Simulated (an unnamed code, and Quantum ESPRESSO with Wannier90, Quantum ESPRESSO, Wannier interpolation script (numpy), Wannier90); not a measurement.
## Do two codes agree on the Hall response of LiPd?

The same cell of LiPd goes through two programs. Which numbers are robust?

Program: unnamed code, and Quantum ESPRESSO with Wannier90. Level of theory: PBE, plane waves, spinors with spin–orbit coupling; Wannier interpolation. Results are calculated unless marked as measured.

In doubt: a PseudoDojo file used here is known to give poor structures and forces (steps 5, 6, 7), which bears on pressures, cells, forces and phonons.

### Step 1. Starting point

It takes space group P-6m2 (No. 187, hexagonal). The conventional cell has a = 2.767 Å, b = 2.767 Å, c = 4.131 Å, α = 90.00°, β = 90.00°, γ = 120.00°. Li has 6 Pd at 2.61 Å and 6 Li at 2.77 Å nearest. Nearest to Pd lie 6 Li at 2.61 Å and 6 Pd at 2.77 Å. Farther neighbours are not listed.

As a file:

```cif
data_structure
_symmetry_space_group_name_H-M 'P 1'
_symmetry_Int_Tables_number 1
_cell_length_a 2.7673
_cell_length_b 2.7673
_cell_length_c 4.1306
_cell_angle_alpha 90.000
_cell_angle_beta 90.000
_cell_angle_gamma 120.000
_cell_volume 27.39
loop_
_atom_site_label
_atom_site_type_symbol
_atom_site_fract_x
_atom_site_fract_y
_atom_site_fract_z
_atom_site_occupancy
Li1 Li 0.00000 0.00000 0.00000 1
Pd2 Pd 0.33333 0.66667 0.50000 1
```

The cell is taken from the Crystallography Open Database. 

### Step 2. The state with spin–orbit coupling, the unnamed code

A spin Hall current needs spin–orbit coupling here, so the states are spinors from the start. The run fixes the density and the energy scale for the windows of the Wannier step. A path through the zone is solved too, as a test for the model.

input.yaml reads:

```yaml
crystal:
  lattice:
    - [2.7673, 0.0, 0.0]
    - [-1.38365, 2.3965520999, 0.0]
    - [0.0, 0.0, 4.1306]
  atoms:
    - { symbol: Li, position: [0.0, 0.0, 0.0] }
    - { symbol: Pd, position: [0.3333333333, 0.6666666667, 0.5] }
kpoints:
  mp_grid: { grid: [9, 9, 5] }
  band_path:
    path:
      - [0.0, 0.0, 0.0]
      - [0.5, 0.0, 0.0]
      - [0.3333333333, 0.3333333333, 0.0]
      - [0.0, 0.0, 0.0]
      - [0.0, 0.0, 0.5]
      - [0.5, 0.0, 0.5]
    npoints: 15
scf:
  occupations: { method: fermi_dirac, width: 0.05 }
  n_extra_bands: 17
  max_iter: 120
hamiltonian:
  xc: pbe
magnetization:
  noncollinear: true
  spin_orbit: true
output:
  write_bands: true
  eigenvalues: true
checkpoint:
  write: ck
```

On the command line:

```console
> dft run input.yaml --threads 2 --pin off --max-ram 6144MiB --backend cpu --events-out ev --progress --plain --runs-dir out
```

Numbers of over 12 decimals in the logs are rounded to 6 here.

The program printed:

```text
scf.n_extra_bands = 17 over 21 filled bands (N_el = 21.0): the run solves 38 bands
Engine: dft, aarch64-unknown-linux-gnu
Pseudopotentials: kind: paw_fr
Pseudopotential: Li, paw_fr, valence charge 3, recommended cutoff 420 eV (normal), Li.paw#standard-fr
Pseudopotential: Pd, paw_fr, valence charge 18, recommended cutoff 420 eV (normal), Pd.paw#standard-fr
Functional definition: PBE
[...]
k-point 0: bands = [... 17 lower, 9.5883, 10.7873, 10.7873, 11.0085, 11.0085, 13.1886, 13.1886, 19.6588, ... 13 higher]
  k-point 1: bands = [... 17 lower, 9.5936, 10.7667, 10.7667, 10.9892, 10.9909, 12.1406, 12.1406, 21.1759, ... 13 higher]
  k-point 2: bands = [... 17 lower, 9.6021, 10.3591, 10.3591, 10.7713, 10.7713, 10.9598, 10.9609, 24.2125, ... 13 higher]
  k-point 35: bands = [... 17 lower, 9.4225, 10.2235, 10.2333, 15.0430, 15.0436, 17.0083, 17.0583, 18.0861, ... 13 higher]
[key lines of the parts left out:]
SCF converged after 8 iterations
Magnetization: |M| = 0.0000 μB,  M = (+0.0000, +0.0000, +0.0000) μB
Free energy (F): -7180.493960 eV
Fermi energy:    12.093668 eV
```

Run time: 8.5 s. Hardware: 2 threads of Arm Neoverse V1, shared host; peak memory 0.42 GiB; 17 s of CPU time.

Read from the output:

```yaml
fermi_energy: 12.09 eV
```

The run, held to time reversal, converged; its Fermi energy lies at 12.09 eV on this program's zero.

### Step 3. Overlaps and projections

Hall sums need up to millions of k-points, far too many to solve directly. Wannier functions carry the Hamiltonian from a coarse mesh to any point. States in the frozen window are kept exactly on the mesh, and the wide outer window gives the s and p orbitals states to project on.

Trial orbitals: Li 2s, Li 2p, Pd 5s, Pd 5p and Pd 4d (26 spinor functions). The windows are counted from the Fermi energy of the run before: outer to 43.5 eV above it, frozen to 3.0 eV.

input.yaml, the sections that differ from step 2:

```yaml
kpoints:
  mp_grid: { grid: [9, 9, 5] }
checkpoint:
  read: ck
output:
  wannier:
    kmesh: [6, 6, 4]
    projections:
      - { species: Li, l: s, shell: 2 }
      - { species: Li, l: p, shell: 2 }
      - { species: Pd, l: s, shell: 5 }
      - { species: Pd, l: p, shell: 5 }
      - { species: Pd, l: d, shell: 4 }
    seedname: w
    disentanglement: { window: [5.87, 55.55], frozen_window: [5.87, 15.09] }
# crystal, scf, hamiltonian, magnetization: as in step 2
```

The program printed:

```text
Li: the file doesn't list 2p, so it is added from the neutral free atom; the dataset's partial waves leave at most 2.1e-5 of an orbital's norm unspanned inside its sphere
Pd: the file doesn't list 5s, so it is added from the neutral free atom; the dataset's partial waves leave at most 7.1e-5 of an orbital's norm unspanned inside its sphere
[...]
k-point 0: bands = [... 17 lower, 9.5881, 10.7871, 10.7871, 11.0083, 11.0083, 13.1886, 13.1886, 19.6588, ... 13 higher]
  k-point 1: bands = [... 17 lower, 9.5934, 10.7665, 10.7665, 10.9890, 10.9907, 12.1406, 12.1406, 21.1759, ... 13 higher]
  k-point 2: bands = [... 17 lower, 9.6019, 10.3591, 10.3591, 10.7711, 10.7711, 10.9597, 10.9607, 24.2125, ... 13 higher]
  k-point 35: bands = [... 17 lower, 9.4223, 10.2234, 10.2332, 15.0430, 15.0437, 17.0083, 17.0583, 18.0860, ... 13 higher]
[key lines of the parts left out:]
SCF converged after 2 iterations
Magnetization: |M| = 0.0000 μB,  M = (+0.0000, +0.0000, +0.0000) μB
Free energy (F): -7180.493960 eV
Fermi energy:    12.093602 eV
```

It took 25 s on 2 threads; peak memory 0.75 GiB; 47 s of CPU time.

The run wrote the overlaps, projections and energies for the next step.

### Step 4. Berry-phase sums

Now the model is summed over the zone. Several meshes show the convergence; the finer ones use the symmetry of the state to skip equivalent points.

A script picks the subspace from the projections, lowers the spread by a short descent, and takes spin and orbital operators from the orthonormalised projections. Pairs of states closer than 0.02 eV are damped in the spin and orbital sums (the key broadening serves the optics alone). Meshes are rounded to multiples of the Wannier mesh, and the results are averaged over the point group, which imposes its zeros and equalities. The tops of the windows are set anew from the energies on the Wannier mesh. The key l_leaves_out drops the listed p shells from the orbital operator. 

berry.in reads:

```
seed = w
model = projections
fermi_energy = 12.09367
temperature = 300
threads = 2
electrons = 11
meshes = 30 30 20  66 66 44  102 102 68
reduce_mesh = true
outer_window = 5.87 54.69
frozen_window = 5.87 15.09
subspace_iterations = 15
spread_steps = 150
start = atomic
l_leaves_out = 2 4  # p shells of the metals
broadening = 0.1
plane = -0.0 -0.5 -0.5  0 1 0  0 0 1
plane_points = 61
node_window = 0.2
node_mesh = 14
bands_file = bands.tsv
path = 0 0 0  0.5 0 0  0.33333333 0.33333333 0  0 0 0  0 0 0.5  0.5 0 0.5
check_window = 1.5
```

On the command line:

```console
> python berry.py berry.in
```

The program printed:

```text
Wannier interpolation of Berry-phase quantities

 bands 70, functions 26, k-points 144 (6 6 4), neighbours 8
 states in the outer window: 54 to 58; frozen: 10 to 14
 subspace: Omega_I = 18.8378 A^2 after 15 iterations; least singular value of the projections 4.06e-02; spread descent 150 steps; share on the trial orbitals 0.9830
 total spread 24.9244 A^2
   n      centre (A)                     spread (A^2)
   1   -0.1692    0.5709    0.0018     0.9357
   2   -0.0809    0.5869    0.0014     0.9431
   3   -0.0003   -0.0001   -0.0029     1.0707
   4   -0.0002    0.0000   -0.0020     1.0703
   5    0.2687    0.0494    0.0001     1.1094
   6    0.1293    0.0401    0.0000     1.1517
[...]
sums are averaged over 24 operations of the point group (12 with time reversal)
 Fermi level of the model for 11 electrons at 300 K: 11.9500 eV (-144 meV from the typed one)

 bands on the path within 1.5 eV of the Fermi level: miss against the run's own, r.m.s. 6.7 meV, largest 28 meV (552 levels)
 model ready after 24 s

 anomalous Hall conductivity at the Fermi level (S/cm)
   mesh            T = 0: yz          zx          xy    |  T: yz          zx          xy       seconds   points summed
   30   30   20          0.0         0.0         0.0  |         0.0         0.0         0.0      11.3     18000
   66   66   44          0.0         0.0         0.0  |         0.0         0.0         0.0       9.0     13824
  102  102   68          0.0         0.0         0.0  |         0.0         0.0         0.0      27.1     42768
 mesh 30 30 20: spin Hall z:xy x:yz y:zx     758.7     438.4      29.9; orbital    -159.3     -42.7    -510.3; Nernst   0.000   0.000   0.000
 mesh 66 66 44: spin Hall z:xy x:yz y:zx     797.6     359.8      29.8; orbital    -235.3     -45.5    -566.5; Nernst   0.000   0.000   0.000
 mesh 102 102 68: spin Hall z:xy x:yz y:zx     781.9     391.0      29.3; orbital    -220.6     -45.1    -555.2; Nernst   0.000   0.000   0.000
 largest part removed by the averaging on the shifted mesh 30 30 20 (noise of model and mesh): ahc 11, shc 61, ohc 25

 at the Fermi level, T = 300 K: states below 11.000, density of states 0.710 /eV a cell
[...]
plasma energies xx yy zz (eV):    7.055    7.055    3.442
[...]
spin Hall conductivity ((hbar/e) S/cm); rows current, columns field
   x         0.0        0.0        0.0
             0.0        0.0      391.0
             0.0      -29.3        0.0
   y         0.0        0.0     -391.0
             0.0        0.0        0.0
            29.3        0.0        0.0
   z         0.0      781.9        0.0
          -781.9        0.0        0.0
             0.0        0.0        0.0
 orbital (atom-centred) Hall conductivity ((hbar/e) S/cm); rows current, columns field
   x         0.0        0.0        0.0
             0.0        0.0      -45.1
             0.0      555.2        0.0
   y         0.0        0.0       45.1
             0.0        0.0        0.0
          -555.2        0.0        0.0
   z         0.0     -220.6        0.0
           220.6        0.0        0.0
             0.0        0.0        0.0
[...]
curvature map on 61 x 61 points: largest |Omega| x y z (A^2)        6.9       18.1      107.2

 touching points of neighbouring bands within 0.2 eV: 0 found (1 s; the search isn't exhaustive)
    k (fractional)              lower band  E-EF (eV)  Chern number

 done after 76 s
```

Run time: 77 s. Hardware: 2 threads; peak memory 0.48 GiB.

Counting electrons on the dense mesh moves the Fermi energy by -144 meV from the typed one; the mesh and smearing of the self-consistent run and the miss of the model all enter. All sums of the script use the moved value.

The model follows the run's bands within 1.5 eV of the Fermi energy to 6.7 meV r.m.s. and 28 meV at worst, inside the 50 and 400 meV that were set as limits.

On the meshes from coarse to fine the spin Hall component z:xy at 300 K reads 759, 798 and 782 (hbar/e) S/cm. The last step changes it by about 2 %, so at the Fermi energy the sum has settled for this model.

T = 300 K, mesh [102, 102, 68]. Table of spin Hall conductivity by shift of the Fermi energy, zero at the neutral filling; values in (hbar/e) S/cm:

```tsv
shift of the Fermi energy (eV)	z:xy	x:yz	y:zx
-1.50	616	-502	105
-1.40	530	-537	159
-1.30	808	-7.6	214
-1.20	904	73.8	186
-1.10	954	-21.1	106
-1.00	696	9.1	64
-0.90	550	78.1	64.1
-0.80	555	150	70
-0.65	698	255	70.7
-0.55	853	311	70.7
-0.45	1030	358	66.1
-0.35	1179	397	57.2
-0.25	1234	421	45.8
-0.15	1105	410	38.4
-0.05	879	410	32.4
0.00	782	391	29.3
0.05	698	395	27.5
0.15	559	380	26.6
0.25	467	391	25.6
0.35	406	383	22.6
0.45	356	388	23
0.55	322	391	23.7
0.65	294	405	29.6
0.80	256	420	48.5
0.90	234	425	63.5
1.00	216	444	73.9
1.10	201	453	101
1.20	187	487	156
1.30	169	548	246
1.40	159	626	272
1.50	152	736	197
```

### Step 5. SCF on spinors, Quantum ESPRESSO

The second program starts from the same cell.

scf.in reads:

```
&control
  calculation = 'scf', prefix = 'w', outdir = './tmp', pseudo_dir = './pseudo'
/
&system
  ibrav = 0, nat = 2, ntyp = 2
  ecutwfc = 70
  occupations = 'smearing', smearing = 'fd', degauss = 0.003675
  nbnd = 39
  noncolin = .true., lspinorb = .true.
/
&electrons
  conv_thr = 1e-09, mixing_beta = 0.4, mixing_mode = 'plain', electron_maxstep = 100
/
CELL_PARAMETERS angstrom
 2.76730000 0.00000000 0.00000000
 -1.38365000 2.39655210 0.00000000
 0.00000000 0.00000000 4.13060000
ATOMIC_SPECIES
 Li 1.0 Li.upf
 Pd 1.0 Pd.upf
ATOMIC_POSITIONS crystal
 Li 0.00000000 0.00000000 0.00000000
 Pd 0.33333333 0.66666667 0.50000000
K_POINTS automatic
 9 9 5 0 0 0
```

On the command line:

```console
> OMP_NUM_THREADS=1 mpirun -n 2 pw.x -nk 2 -in scf.in > scf.out
```

The program printed:

```text
[excerpt: banner, timings and solver notes left out]
Program PWSCF v.7.5 starts
     bravais-lattice index     =            0
     lattice parameter (alat)  =       5.2294  a.u.
     unit-cell volume          =     184.8642 (a.u.)^3
     number of atoms/cell      =            2
     number of atomic types    =            2
     number of electrons       =        21.00
     number of Kohn-Sham states=           39
[...]
Called by electrons:
     Called by c_bands:
     Called by *egterg:
     Called by h_psi:
     General routines
     Parallel routines
=------------------------------------------------------------------------------=
   JOB DONE.
=------------------------------------------------------------------------------=
=------------------------------------------------------------------------------=
   JOB DONE.
=------------------------------------------------------------------------------=
[key lines of the parts left out:]
!    total energy              =    -285.42942897 Ry
the Fermi energy is    12.0437 ev
convergence has been achieved in  11 iterations
```

This step gave:

- Fermi energy: 12.04 eV

The run, held to time reversal, converged; its Fermi energy lies at 12.04 eV on this program's zero.

### Step 6. States on the Wannier mesh

This interface needs every point of a uniform mesh, without symmetry, and many empty states for the outer window.

nscf.in reads:

```
&control
  calculation = 'nscf', prefix = 'w', outdir = './tmp', pseudo_dir = './pseudo', verbosity = 'low'
/
&system
  ibrav = 0, nat = 2, ntyp = 2
  ecutwfc = 70
  occupations = 'smearing', smearing = 'fd', degauss = 0.003675
  nbnd = 64
  noncolin = .true., lspinorb = .true.
  nosym = .true., noinv = .true.
/
&electrons
  conv_thr = 1e-09, mixing_beta = 0.4, mixing_mode = 'plain', electron_maxstep = 100, diago_full_acc = .true.
/
CELL_PARAMETERS angstrom
 2.76730000 0.00000000 0.00000000
 -1.38365000 2.39655210 0.00000000
 0.00000000 0.00000000 4.13060000
ATOMIC_SPECIES
 Li 1.0 Li.upf
 Pd 1.0 Pd.upf
ATOMIC_POSITIONS crystal
 Li 0.00000000 0.00000000 0.00000000
 Pd 0.33333333 0.66666667 0.50000000
K_POINTS crystal
144
 0.0000000000 0.0000000000 0.0000000000 0.00694444
 0.0000000000 0.0000000000 0.2500000000 0.00694444
 0.0000000000 0.0000000000 0.5000000000 0.00694444
 ... (the rest of the uniform mesh)
```

On the command line:

```console
> OMP_NUM_THREADS=1 mpirun -n 2 pw.x -nk 2 -in nscf.in > nscf.out
```

The program printed:

```text
[excerpt: banner, timings and solver notes left out]
[banner, memory and clock lines left out]
     bravais-lattice index     =            0
     lattice parameter (alat)  =       5.2294  a.u.
     unit-cell volume          =     184.8642 (a.u.)^3
     number of atoms/cell      =            2
     number of atomic types    =            2
     number of electrons       =        21.00
     number of Kohn-Sham states=           64
     kinetic-energy cutoff     =      70.0000  Ry
     charge density cutoff     =     280.0000  Ry
[...]
Dense  grid:    14549 G-vectors     FFT dimensions: (  27,  27,  45)
     The potential is recalculated from file :
     ./tmp/w.save/charge-density
     Starting wfcs are   22 randomized atomic wfcs +   42 random wfcs
     Band Structure Calculation
     End of band structure calculation
     Number of k-points >= 100: set verbosity='high' to print the bands.
     the Fermi energy is    11.6956 ev
     (compare with:    12.0437 eV, computed in scf)
     XML data file, pseudopotentials, collected wavefunctions
```

### Step 7. Overlaps, projections and spin matrices

Overlaps between neighbouring points give spreads and the position operator; the spin matrices serve the spin current.

pw2wan.in reads:

```
&inputpp
  outdir = './tmp', prefix = 'w', seedname = 'w'
  write_mmn = .true., write_amn = .true., write_spn = .true., spn_formatted = .true.
/
```

On the command line:

```console
> OMP_NUM_THREADS=1 mpirun -n 2 pw2wannier90.x -in pw2wan.in > pw2wannier90.out
```

The program printed:

```text
[excerpt: banner, timings and solver notes left out]
[banner, memory and clock lines left out]
     Reading nscf_save data
     ./tmp/w.save/
     IMPORTANT: XC functional enforced from input :
     Exchange-correlation= PBE
                           (   1   4   3   4   0   0   0)
     Any further DFT definition will be discarded
     Please, verify this is what you really want
     Reading collected, re-writing distributed wavefunctions
      Spin CASE ( non-collinear )
  Wannier mode is: standalone
  -----------------
  *** Reading nnkp
  -----------------
[...]
0.000000    0.000000    0.000000  1  1  1    1.000000
[... cut ...]
  *** Compute  A projections
  Number of local k points =      144
  AMN calculated
  ---------------
  *** Compute  M
  ---------------
  Number of local k points =      144
  MMN calculated
  ------------------
  *** Compute  Spin
  ------------------
  Number of local k points =      144
  SPIN calculated
  *** Orbital terms are not computed
  *** SHC terms are not computed
  ----------------
  *** Write bands
  ----------------
  *** Plot info is not printed
  *** Parity info is not printed
  ------------
  *** Stop pp
  ------------
     Internal routines:
     Internal routines:
```

### Step 8. Wannier90

The subspace is chosen for smoothness across the zone with the frozen states kept; with no localisation steps the functions are the projections of the trial orbitals on that subspace.

w.win reads:

```
num_wann = 26
num_bands = 54
exclude_bands = 1-10
dis_win_max = 48.82
dis_froz_max = 15.04
dis_num_iter = 40
dis_conv_tol = 1e-7
dis_mix_ratio = 0.8
num_iter = 0
conv_tol = 1e-6
conv_window = 4
num_print_cycles = 50
guiding_centres = true
spinors = true
spn_formatted = true
write_u_matrices = true
begin projections
f=0.000000,0.000000,0.000000:s;p
f=0.333333,0.666667,0.500000:s;p;d
end projections
begin unit_cell_cart
ang
 2.76730000 0.00000000 0.00000000
 -1.38365000 2.39655210 0.00000000
 0.00000000 0.00000000 4.13060000
end unit_cell_cart
begin atoms_frac
Li 0.00000000 0.00000000 0.00000000
Pd 0.33333333 0.66666667 0.50000000
end atoms_frac
mp_grid = 6 6 4
begin kpoints
 0.0000000000 0.0000000000 0.0000000000
 0.0000000000 0.0000000000 0.2500000000
 0.0000000000 0.0000000000 0.5000000000
 ... (the rest of the uniform mesh)
end kpoints
```

On the command line:

```console
> OMP_NUM_THREADS=1 mpirun -n 2 wannier90.x w > wannier90.out
```

The program printed:

```text
[excerpt: banners, tables of k-points and intermediate centres left out]
                                    SYSTEM
                                    ------
                              Lattice Vectors (Ang)
                    a_1     2.767300   0.000000   0.000000
                    a_2    -1.383650   2.396552   0.000000
                    a_3     0.000000   0.000000   4.130600
                   Unit Cell Volume:      27.39405  (Ang^3)
                        Reciprocal-Space Vectors (Ang^-1)
                    b_1     2.270511   1.310880  -0.000000
[...]
 All done: wannier90 exiting
```

Wannier90's subspace iteration was stopped at its cap, which is common practice; the check of the interpolation is the first test of the model.

Numbers from this step:

* gauge-invariant spread: 20.84 Å²
* diagonal spread: 0.02784 Å²
* off-diagonal spread: 14.79 Å²
* total spread: 35.65 Å²

Interpolated by postw90 (geninterp) along a path through the zone, the model misses the run's bands near the Fermi energy by 8.2 meV r.m.s. (36 meV at most).

(Continued in part 2 of 2.)

[Logs and program files are shortened in this print: banners, set-up blocks, solver, clock and traceback lines can be left out without a mark of their own.]

[Logs are printed without paths, hosts, clocks, repeated set-up lines and the standing remarks that a program may print on its own settings, such as how far it seeks lower states.]

[Hosts, paths, dates, database ids (printed as entryN), source tags and the programs' standing remarks are cut or masked in the printed files.]

[Where a cell is said to come from a database of computed structures, the database is the Materials Project.]

[Lattice constants of own cells that a recipe calls measured were typed without a cited source.]
